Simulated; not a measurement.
## Cu2Se (Fm-3m): phonons and vibrational spectra

How does Cu2Se (Fm-3m) vibrate, and is this structure a minimum?

Main program and level: unnamed code; DFT PBEsol, scalar-relativistic, plane waves, PAW; PAW set soft_1.

## (1) Starting point

The structure is cubic, space group Fm-3m (No. 225). The conventional cell has a = 5.802 Å, b = 5.802 Å, c = 5.802 Å, α = 90.00°, β = 90.00°, γ = 90.00°. Nearest to Cu lie 4 Se at 2.51 Å. Nearest to Se lie 8 Cu at 2.51 Å. Farther neighbours and most contacts between anions are not listed.

## (2) Bringing the structure to rest

The cell and atoms are relaxed, since residual forces and stress would shift the frequencies.

input.yaml reads:

```yaml
crystal:
  lattice:
    - [0.0, 2.901009, 2.901009]
    - [2.901009, 0.0, 2.901009]
    - [2.901009, 2.901009, 0.0]
  atoms:
    - { symbol: Cu, position: [0.75, 0.75, 0.75] }
    - { symbol: Cu, position: [0.25, 0.25, 0.25] }
    - { symbol: Se, position: [0.0, 0.0, 0.0] }
kpoints:
  mp_grid: { grid: [12, 12, 12] }
hamiltonian:
  xc: pbesol
  pseudopotentials: { kind: paw, paw: { folder: soft_1 }, xc_functional: pbe }
scf:
  occupations: { method: gaussian, width: 0.1 }
output:
  forces: true
  stress: true
  eigenvalues: true
relax:
  adjacent_minimum: "off"
  f_tol: 0.005
  max_steps: 80
  cell: { stress_tol: 0.05 }
```

Started as:

```bash
dft run input.yaml --threads 4 --pin off --max-ram 10240MiB --backend cpu --events-out ev --progress --plain --runs-dir out
```

Numbers of over 12 decimals in the logs are rounded to 6 here.

Output:

```text
Engine: dft, aarch64-unknown-linux-gnu
Pseudopotentials: kind: paw
Pseudopotential: Cu, paw, valence charge 19, recommended cutoff 420 eV (normal), soft_1/Cu.paw
Pseudopotential: Se, paw, valence charge 16, recommended cutoff 420 eV (normal), soft_1/Se.paw
Functional definition: PBEsol
  exchange = pbesol_x
  correlation = pbesol_c
Crystal: 3 atoms, lattice volume = 48.829 Å³
Basis set: ecut = 420 eV, 941 PW (Γ), exchange–correlation on 60×60×60 points (8 copies of the dense FFT grid, shifted against one another)
Bands: 33, of which v1, the nominal top of the filled ones, is band 27 counted from 1 (26 counted from 0)
Symmetry: 48 space group operations
Space group: Fm-3m (ITA 225), of the structure as read, at distance tolerance 3.7e-5 Å
k-points: 72 of 1728
Non-local potential: Cu, projectors of the file, l = 0: 3, l = 1: 2, l = 2: 3, l = 3: 1
Non-local potential: Se, projectors of the file, l = 0: 2, l = 1: 2, l = 2: 3, l = 3: 1
PAW form: soft (Blöchl's): semilocal exchange-correlation on the pseudo side does not see the compensation charge
PAW frozen core: Cu, regenerated for the run's functional, and the local potential with it (the file was generated under x = pbe(κ = 0.804, μ = 0.219515), c = pbe(β = 0.066725))
PAW frozen core: Se, regenerated for the run's functional, and the local potential with it (the file was generated under x = pbe(κ = 0.804, μ = 0.219515), c = pbe(β = 0.066725))
PAW one-centre angular grid: Cu, 590 points (default); XC on 64 Gauss nodes
PAW one-centre angular grid: Se, 590 points (default); XC on 64 Gauss nodes
Initial density: superposition of atomic densities (chi_scale 0.1, normalization cell, long waves kept (reshape's long-wave potential 0.00 eV rms))
Initial wavefunctions: pseudopotential atomic-orbital guess
Functional: x = pbesol(κ = 0.804, μ = 0.123457), c = pbesol(β = 0.046)
SCF iter   1: F=—  HF=-18601.928848 eV  |F-HF|=—  |Δ(HF+E_count)|=         —  Δρ=4.11e-2  dr2=9.11e-1  ethr=3.10e-3  ⟨swp⟩=4.5  Hψ=8025  notcnv=0  defer=1
preconditioner: auto → Kerker (q_TF=auto, 2.774 Å⁻¹)  [metal: Δε(μ)=0.040 eV  Ē_g=9.489 eV  σ=0.100 eV  W_gap=0.22  n_scr=14 (ndim 8)  ℏωp=28.1 eV  f_vac=0.072  D(μ)=0.40/eV (n_scr^D=0)]
SCF iter   2: F=—  HF=-18601.761269 eV  |F-HF|=—  |Δ(HF+E_count)|=   1.68e-1  Δρ=2.37e-2  dr2=3.06e-1  ethr=1.69e-3  ⟨swp⟩=2.5  Hψ=3928  notcnv=0  defer=98
SCF iter   3: F=—  HF=-18601.726017 eV  |F-HF|=—  |Δ(HF+E_count)|=   3.53e-2  Δρ=3.30e-2  dr2=3.09e-1  ethr=5.66e-4  ⟨swp⟩=2.2  Hψ=3993  notcnv=0  defer=98
SCF iter   4: F=—  HF=-18601.651041 eV  |F-HF|=—  |Δ(HF+E_count)|=   7.50e-2  Δρ=8.60e-3  dr2=1.37e-2  ethr=5.66e-4  ⟨swp⟩=2.0  Hψ=4096  notcnv=0  defer=97
SCF iter   5: F=—  HF=-18601.647002 eV  |F-HF|=—  |Δ(HF+E_count)|=   4.04e-3  Δρ=1.74e-3  dr2=6.12e-4  ethr=2.53e-5  ⟨swp⟩=2.0  Hψ=4467  notcnv=0  defer=97
SCF iter   6: F=—  HF=-18601.649052 eV  |F-HF|=—  |Δ(HF+E_count)|=   2.05e-3  Δρ=1.26e-3  dr2=2.71e-4  ethr=1.13e-6  ⟨swp⟩=2.0  Hψ=3331  notcnv=0  defer=97
SCF iter   7: F=—  HF=-18601.649446 eV  |F-HF|=—  |Δ(HF+E_count)|=   3.94e-4  Δρ=1.19e-4  dr2=3.32e-6  ethr=5.01e-7  ⟨swp⟩=2.0  Hψ=3646  notcnv=0  defer=97
SCF iter   8: F=—  HF=-18601.649445 eV  |F-HF|=—  |Δ(HF+E_count)|=   6.39e-7  Δρ=7.65e-5  dr2=1.87e-6  ethr=6.16e-9  ⟨swp⟩=2.0  Hψ=4164  notcnv=0  defer=97
SCF iter   9: F=—  HF=-18601.649445 eV  |F-HF|=—  |Δ(HF+E_count)|=   1.77e-8  Δρ=2.22e-5  dr2=2.98e-7  ethr=3.46e-9  ⟨swp⟩=1.0  Hψ=2279  notcnv=0  defer=97
SCF iter  10: F=-18601.649445 eV  HF=-18601.649445 eV  |F-HF|=6.97e-9  |Δ(HF+E_count)|=   2.63e-8  Δρ=5.93e-6  dr2=1.69e-8  ethr=1.85e-10  ⟨swp⟩=8.9  Hψ=9491  notcnv=0
SCF 1 converged in 10 iterations: F = -18601.649445 eV  dr2 = 1.69e-8
  greatest PAW one-centre occupation: 1.000 electrons in one spin orbital (limit 2), on the Cu atom at site 1 (counted from 0), in its partial waves of l = 0
relax step   1: F+E_penalty+E_count = -18601.64944512 eV  Δ(F+E_penalty+E_count) = +0.000e0 eV  max|allowed force component| = 5.397e-18 eV/Å  Δτ_max = 0.0000 Å  P = -3.906 GPa  Ω = 48.829 Å³  (10 SCF iters, dr2 threshold 1.00e-7 eV, accepted)
Crystal: 3 atoms, lattice volume = 47.379 Å³
Initial density: handed on by an earlier stage of this run
Initial wavefunctions: those handed on with the density
iter 1 solved again at ethr=1.64e-5 eV; its pass at ethr=3.10e-3 eV (dr2=8.85e-3 eV) is discarded
SCF iter   1: F=—  HF=-18601.676180 eV  |F-HF|=—  |Δ(HF+E_count)|=         —  Δρ=5.47e-3  dr2=8.91e-3  ethr=1.64e-5  ⟨swp⟩=1.1  Hψ=10509  notcnv=0
preconditioner: auto → Kerker (q_TF=auto, 2.788 Å⁻¹)  [metal: Δε(μ)=0.090 eV  Ē_g=9.630 eV  σ=0.100 eV  W_gap=0.47  n_scr=14 (ndim 8)  ℏωp=28.5 eV  f_vac=0.072  D(μ)=0.30/eV (n_scr^D=0)]
SCF iter   2: F=—  HF=-18601.675333 eV  |F-HF|=—  |Δ(HF+E_count)|=   8.47e-4  Δρ=2.94e-3  dr2=1.71e-3  ethr=1.64e-5  ⟨swp⟩=2.1  Hψ=3325  notcnv=0
SCF iter   3: F=—  HF=-18601.674491 eV  |F-HF|=—  |Δ(HF+E_count)|=   8.42e-4  Δρ=9.31e-4  dr2=3.60e-4  ethr=3.16e-6  ⟨swp⟩=2.1  Hψ=4257  notcnv=0
SCF iter   4: F=—  HF=-18601.674426 eV  |F-HF|=—  |Δ(HF+E_count)|=   6.54e-5  Δρ=3.52e-4  dr2=2.82e-5  ethr=6.66e-7  ⟨swp⟩=2.0  Hψ=3029  notcnv=0
SCF iter   5: F=—  HF=-18601.674454 eV  |F-HF|=—  |Δ(HF+E_count)|=   2.84e-5  Δρ=6.49e-5  dr2=1.57e-6  ethr=5.22e-8  ⟨swp⟩=2.0  Hψ=3387  notcnv=0
SCF iter   6: F=—  HF=-18601.674454 eV  |F-HF|=—  |Δ(HF+E_count)|=   1.66e-7  Δρ=2.43e-5  dr2=3.08e-7  ethr=5.56e-10  ⟨swp⟩=5.1  Hψ=10267  notcnv=0
SCF iter   7: F=-18601.674454 eV  HF=-18601.674454 eV  |F-HF|=5.50e-8  |Δ(HF+E_count)|=   8.03e-8  Δρ=9.16e-6  dr2=8.77e-8  ethr=5.56e-10  ⟨swp⟩=5.0  Hψ=9363  notcnv=0
SCF 2 converged in 7 iterations: F = -18601.674454 eV  dr2 = 8.77e-8
relax step   2: F+E_penalty+E_count = -18601.67445433 eV  Δ(F+E_penalty+E_count) = -2.501e-2 eV  max|allowed force component| = 1.264e-16 eV/Å  Δτ_max = 0.0000 Å  P = -1.303 GPa  Ω = 47.379 Å³  energy of the carried Pulay correction = +1.067e-3 eV  (7 SCF iters, dr2 threshold 3.00e-7 eV, accepted)
Crystal: 3 atoms, lattice volume = 46.685 Å³
iter 1 solved again at ethr=3.86e-6 eV; its pass at ethr=3.10e-3 eV (dr2=2.09e-3 eV) is discarded
SCF iter   1: F=—  HF=-18601.678001 eV  |F-HF|=—  |Δ(HF+E_count)|=         —  Δρ=2.74e-3  dr2=2.21e-3  ethr=3.86e-6  ⟨swp⟩=1.7  Hψ=10373  notcnv=0
preconditioner: auto → Kerker (q_TF=auto, 2.795 Å⁻¹)  [metal: Δε(μ)=0.093 eV  Ē_g=9.752 eV  σ=0.100 eV  W_gap=0.47  n_scr=14 (ndim 8)  ℏωp=28.8 eV  f_vac=0.071  D(μ)=0.25/eV (n_scr^D=0)]
SCF iter   2: F=—  HF=-18601.677780 eV  |F-HF|=—  |Δ(HF+E_count)|=   2.21e-4  Δρ=1.42e-3  dr2=3.85e-4  ethr=3.86e-6  ⟨swp⟩=2.1  Hψ=3361  notcnv=0
SCF iter   3: F=—  HF=-18601.677575 eV  |F-HF|=—  |Δ(HF+E_count)|=   2.05e-4  Δρ=4.77e-4  dr2=9.28e-5  ethr=7.13e-7  ⟨swp⟩=2.1  Hψ=4164  notcnv=0
SCF iter   4: F=—  HF=-18601.677566 eV  |F-HF|=—  |Δ(HF+E_count)|=   9.76e-6  Δρ=1.81e-4  dr2=7.27e-6  ethr=1.72e-7  ⟨swp⟩=2.0  Hψ=3037  notcnv=0
SCF iter   5: F=—  HF=-18601.677575 eV  |F-HF|=—  |Δ(HF+E_count)|=   9.44e-6  Δρ=4.10e-5  dr2=6.44e-7  ethr=1.35e-8  ⟨swp⟩=2.0  Hψ=3386  notcnv=0
SCF iter   6: F=-18601.677575 eV  HF=-18601.677575 eV  |F-HF|=4.70e-9  |Δ(HF+E_count)|=   5.92e-8  Δρ=1.42e-5  dr2=1.29e-7  ethr=5.56e-10  ⟨swp⟩=5.0  Hψ=10190  notcnv=0
SCF 3 converged in 6 iterations: F = -18601.677575 eV  dr2 = 1.29e-7
relax step   3: F+E_penalty+E_count = -18601.67757509 eV  Δ(F+E_penalty+E_count) = -3.121e-3 eV  max|allowed force component| = 6.245e-17 eV/Å  Δτ_max = 0.0000 Å  P = +0.127 GPa  Ω = 46.685 Å³  energy of the carried Pulay correction = +1.594e-3 eV  (6 SCF iters, dr2 threshold 3.00e-7 eV, accepted)
[...]
relax step   4: F+E_penalty+E_count = -18601.67755188 eV  Δ(F+E_penalty+E_count) = +2.321e-5 eV  max|allowed force component| = 1.104e-16 eV/Å  Δτ_max = 0.0000 Å  P = -0.003 GPa  Ω = 46.746 Å³  energy of the carried Pulay correction = +1.547e-3 eV  (5 SCF iters, dr2 threshold 4.02e-8 eV, accepted)
Initial wavefunctions: pseudopotential atomic-orbital guess (no wavefunctions were taken with the density)
iter 1 solved again at ethr=1.56e-8 eV; its pass at ethr=3.10e-3 eV (dr2=8.45e-6 eV) is discarded
SCF iter   1: F=—  HF=-18601.675924 eV  |F-HF|=—  |Δ(HF+E_count)|=         —  Δρ=1.02e-4  dr2=1.71e-6  ethr=1.56e-8  ⟨swp⟩=3.0  Hψ=15222  notcnv=0
preconditioner: auto → Kerker (q_TF=auto, 2.795 Å⁻¹)  [metal: Δε(μ)=0.093 eV  Ē_g=9.760 eV  σ=0.100 eV  W_gap=0.46  n_scr=14 (ndim 8)  ℏωp=28.7 eV  f_vac=0.071  D(μ)=0.23/eV (n_scr^D=0)]
SCF iter   2: F=—  HF=-18601.675929 eV  |F-HF|=—  |Δ(HF+E_count)|=   5.10e-6  Δρ=4.17e-4  dr2=4.40e-5  ethr=3.17e-9  ⟨swp⟩=2.2  Hψ=4346  notcnv=0
SCF iter   3: F=—  HF=-18601.675930 eV  |F-HF|=—  |Δ(HF+E_count)|=   4.13e-7  Δρ=1.47e-4  dr2=4.24e-6  ethr=3.17e-9  ⟨swp⟩=2.3  Hψ=4398  notcnv=0
SCF iter   4: F=—  HF=-18601.675923 eV  |F-HF|=—  |Δ(HF+E_count)|=   6.64e-6  Δρ=3.10e-5  dr2=1.16e-7  ethr=3.17e-9  ⟨swp⟩=2.0  Hψ=4323  notcnv=0
SCF iter   5: F=—  HF=-18601.675924 eV  |F-HF|=—  |Δ(HF+E_count)|=   8.48e-7  Δρ=6.93e-6  dr2=9.25e-9  ethr=2.15e-10  ⟨swp⟩=2.0  Hψ=4325  notcnv=0
SCF iter   6: F=—  HF=-18601.675924 eV  |F-HF|=—  |Δ(HF+E_count)|=   1.21e-8  Δρ=2.30e-6  dr2=1.82e-9  ethr=1.71e-11  ⟨swp⟩=2.0  Hψ=3746  notcnv=0
SCF iter   7: F=—  HF=-18601.675924 eV  |F-HF|=—  |Δ(HF+E_count)|=  3.93e-10  Δρ=7.46e-7  dr2=4.72e-10  ethr=3.37e-12  ⟨swp⟩=2.0  Hψ=2807  notcnv=0
SCF iter   8: F=—  HF=-18601.675924 eV  |F-HF|=—  |Δ(HF+E_count)|=  6.18e-11  Δρ=3.31e-7  dr2=7.86e-11  ethr=1.00e-12  ⟨swp⟩=2.0  Hψ=2748  notcnv=0
SCF iter   9: F=-18601.675924 eV  HF=-18601.675924 eV  |F-HF|=7.28e-12  |Δ(HF+E_count)|=  2.91e-11  Δρ=9.99e-8  dr2=4.71e-12  ethr=1.00e-12  ⟨swp⟩=5.0  Hψ=9923  notcnv=0
SCF 5 converged in 9 iterations: F = -18601.675924 eV  dr2 = 4.71e-12
relax step   5: F+E_penalty+E_count = -18601.67592389 eV  Δ(F+E_penalty+E_count) = +1.628e-3 eV  max|allowed force component| = 1.095e-16 eV/Å  Δτ_max = 0.0000 Å  P = +0.005 GPa  Ω = 46.746 Å³  stress off target by 4.70e-3 GPa  SCF on the basis re-selected at this cell (its energy is not comparable with the rows above)  (9 SCF iters)
basis re-selected at this cell: Δ(F+E_penalty+E_count) = +1.628e-3 eV, ΔP = +0.008 GPa vs the last step (what re-selecting the basis moved, of the pressure what is left beyond the Pulay correction that the steps carried, after the strain that the cell walked since its last selection, with what the two solves' SCF thresholds leave and, on support functions, any second-order correction that the steps lacked; it is no m [...]
SCF converged after 9 iterations
Free energy (F): -18601.675924 eV
Harris-Foulkes:  -18601.675924 eV  (|F-HF|=7.28e-12)
Internal energy: -18601.674779 eV  (E = F + TS)
E sigma→0 (E₀):  -18601.675351 eV
Entropy (-TS):   -0.001145 eV (-0.382 meV/atom)
Fermi energy:    13.359984 eV
--- Per-component energies (eV) ---
  E_band       = -1179.750833
  E_kinetic    = 634.243214
  E_local      = -12586.526438  (includes V_loc(G=0)·N_el)
  E_nonlocal   = 1449.934060
  E_hartree    = 5639.847363
  E_xc         = -220.198993
  E_vxc        = -266.185298  (∫ρ·V_xc dr)
  E_paw        = -5656.240619  (= ΣΔE_a)
  E_vpaw       = -1690.912422  (= ΣTr[D̂ρ^β])
  E_aug_tail   = 0.001138  (compensation charges beyond the density's cutoff)
  E_ewald      = -7864.155362
  E_core_change = 1.420857  (= ΣΔE_core)
  E_smearing   = -0.001145  (= −TS)
  E_closure    = -0.000000  (closes the sum)
  Σ components = -18601.675924   (vs F -18601.675924, Δ=0.00e0)
--- Forces (eV/Å), atoms counted from 1 ---
  atom   1  Cu    -0.00000000    -0.00000000    -0.00000000
  atom   2  Cu     0.00000000     0.00000000     0.00000000
  atom   3  Se    -0.00000000    -0.00000000     0.00000000
  max |Σ_I F_I| component: 1.39e-17 eV/Å
--- Stress (GPa, compression-positive) ---
        0.004697      -0.000000      -0.000000
       -0.000000       0.004697      -0.000000
       -0.000000      -0.000000       0.004697
  P = ⅓ Tr σ = 0.0047 GPa (0.047 kbar)
--- Band table (eV; the first three rows and the last of 72) ---
  k-point 0: bands = [... 23 lower, 11.1706, 12.1566, 13.3783, 13.3783, 13.3783, 16.3017, 16.3017, 16.3017, ... 2 higher]
  k-point 1: bands = [... 23 lower, 11.1260, 12.0559, 13.2854, 13.2854, 13.4158, 16.2734, 16.4985, 16.4985, ... 2 higher]
  k-point 2: bands = [... 23 lower, 11.0023, 11.7414, 13.0903, 13.0903, 13.4708, 16.5063, 16.9466, 16.9466, ... 2 higher]
  k-point 71: bands = [... 23 lower, 10.6084, 10.6512, 11.3752, 11.3752, 17.3270, 17.5410, 17.5410, 17.6311, ... 2 higher]
--- Relaxed structure (4 steps of the walk, 4 accepted, 1 SCFs on fresh bases) ---
  F+E_penalty+E_count = -18601.67592389 eV   max|allowed force component| = 1.095e-16 eV/Å   (the final SCF, on the basis selected at the relaxed cell)
  cell:  # Å, volume = 46.7457 Å³
    - [0, 2.859152, 2.859152]
    - [2.859152, 0, 2.859152]
    - [2.859152, 2.859152, 0]
  atoms:
    - { symbol: Cu, position: [0.750000, 0.750000, 0.750000] }
    - { symbol: Cu, position: [0.250000, 0.250000, 0.250000] }
    - { symbol: Se, position: [0, 0, 0] }
```

Run time: 9.5 s. Hardware: 4 threads of Arm Neoverse V1, shared host; peak memory 0.43 GiB; 35 s of CPU time.

The steps of the relaxation:

```tsv
step	energy less that of the first step (eV)	largest force component (eV/Å)	pressure (GPa)	volume (Å³)
1	0.0000	0.0000	-3.91	48.83
2	-0.0250	0.0000	-1.30	47.38
3	-0.0281	0.0000	0.13	46.68
4	-0.0281	0.0000	0.00	46.75
5*	-0.0265	0.0000	0.00	46.75
```

Relaxation steps marked * repeat the geometry before them on a plane-wave basis chosen anew for their cell, so energy and pressure can jump there.

Forces are held to the 48 operations that the run works with; a distortion that breaks them can't arise in this run.

```tsv
conventional cell, symmetrised	before	after	change
a (Å)	5.802	5.718	-1.4 %
b (Å)	5.802	5.718	-1.4 %
c (Å)	5.802	5.718	-1.4 %
volume (Å³/atom)	16.28	15.58	-4.3 %
```

Final coordinates:

```cif
data_structure
_symmetry_space_group_name_H-M 'P 1'
_symmetry_Int_Tables_number 1
_cell_length_a 4.0435
_cell_length_b 4.0435
_cell_length_c 4.0435
_cell_angle_alpha 60.000
_cell_angle_beta 60.000
_cell_angle_gamma 60.000
_cell_volume 46.75
loop_
_atom_site_label
_atom_site_type_symbol
_atom_site_fract_x
_atom_site_fract_y
_atom_site_fract_z
_atom_site_occupancy
Cu1 Cu 0.75000 0.75000 0.75000 1
Cu2 Cu 0.25000 0.25000 0.25000 1
Se3 Se 0.00000 0.00000 0.00000 1
```

This step gave:

- pressure: 0.004697 GPa
- volume per atom: 15.58 Å³
- gap on the k-mesh: 0 eV

In this step the volume went from 16.28 to 15.58 Å³/atom.

## (3) Relaxing to small forces for the phonons

Phonons need a cell at rest on their own settings, so the relaxation is repeated with tight tolerances on forces and stress, using the mesh and the filling of the phonon run that follows.

input.yaml, the sections that differ from step 2:

```yaml
crystal:
  lattice:
    - [0.0, 2.8591522412, 2.8591522412]
    - [2.8591522412, 0.0, 2.8591522412]
    - [2.8591522412, 2.8591522412, 0.0]
  atoms:
    - { symbol: Cu, position: [0.75, 0.75, 0.75] }
    - { symbol: Cu, position: [0.25, 0.25, 0.25] }
    - { symbol: Se, position: [0.0, 0.0, 0.0] }
scf:
  occupations: { method: methfessel_paxton, width: 0.2 }
relax:
  adjacent_minimum: "off"
  f_tol: 0.001
  max_steps: 60
  cell: { stress_tol: 0.01 }
# kpoints, hamiltonian, output: as in step 2
```

Output:

```text
[...]
Crystal: 3 atoms, lattice volume = 46.746 Å³
Basis set: ecut = 420 eV, 941 PW (Γ), exchange–correlation on 60×60×60 points (8 copies of the dense FFT grid, shifted against one another)
Bands: 33, of which v1, the nominal top of the filled ones, is band 27 counted from 1 (26 counted from 0)
Symmetry: 48 space group operations
[...]
k-points: 72 of 1728
[...]
--- Relaxed structure (1 steps of the walk, 1 accepted, 1 SCFs on fresh bases) ---
[...]
cell:  # Å, volume = 46.7457 Å³
    - [0.0, 2.8591522412, 2.8591522412]
    - [2.8591522412, 0.0, 2.8591522412]
    - [2.8591522412, 2.8591522412, 0.0]
  atoms:
    - { symbol: Cu, position: [0.75, 0.75, 0.75] }
    - { symbol: Cu, position: [0.25, 0.25, 0.25] }
    - { symbol: Se, position: [0.0, 0.0, 0.0] }
[key lines of the parts left out:]
SCF converged after 7 iterations
Free energy (F): -18601.675340 eV
Fermi energy:    13.348883 eV
P = ⅓ Tr σ = 0.0035 GPa (0.035 kbar)
```

It took 4.2 s on 4 threads; peak memory 0.43 GiB.

Little changed from the start: no atom moved by 0.005 Å and no cell edge by 0.1 %.

This step gave:

* pressure: 0.003466 GPa

The forces vanish by symmetry and the pressure is 0.003 GPa, within the tolerances set. The cell now holds 15.58 Å³/atom.

(Continued in part 2 of 2.)

[Logs are printed without paths, hosts, clocks, repeated set-up lines and the standing remarks that a program may print on its own settings, such as how far it seeks lower states.]

[Hosts, paths, dates, database ids (printed as entryN), source tags and the programs' standing remarks are cut or masked in the printed files.]
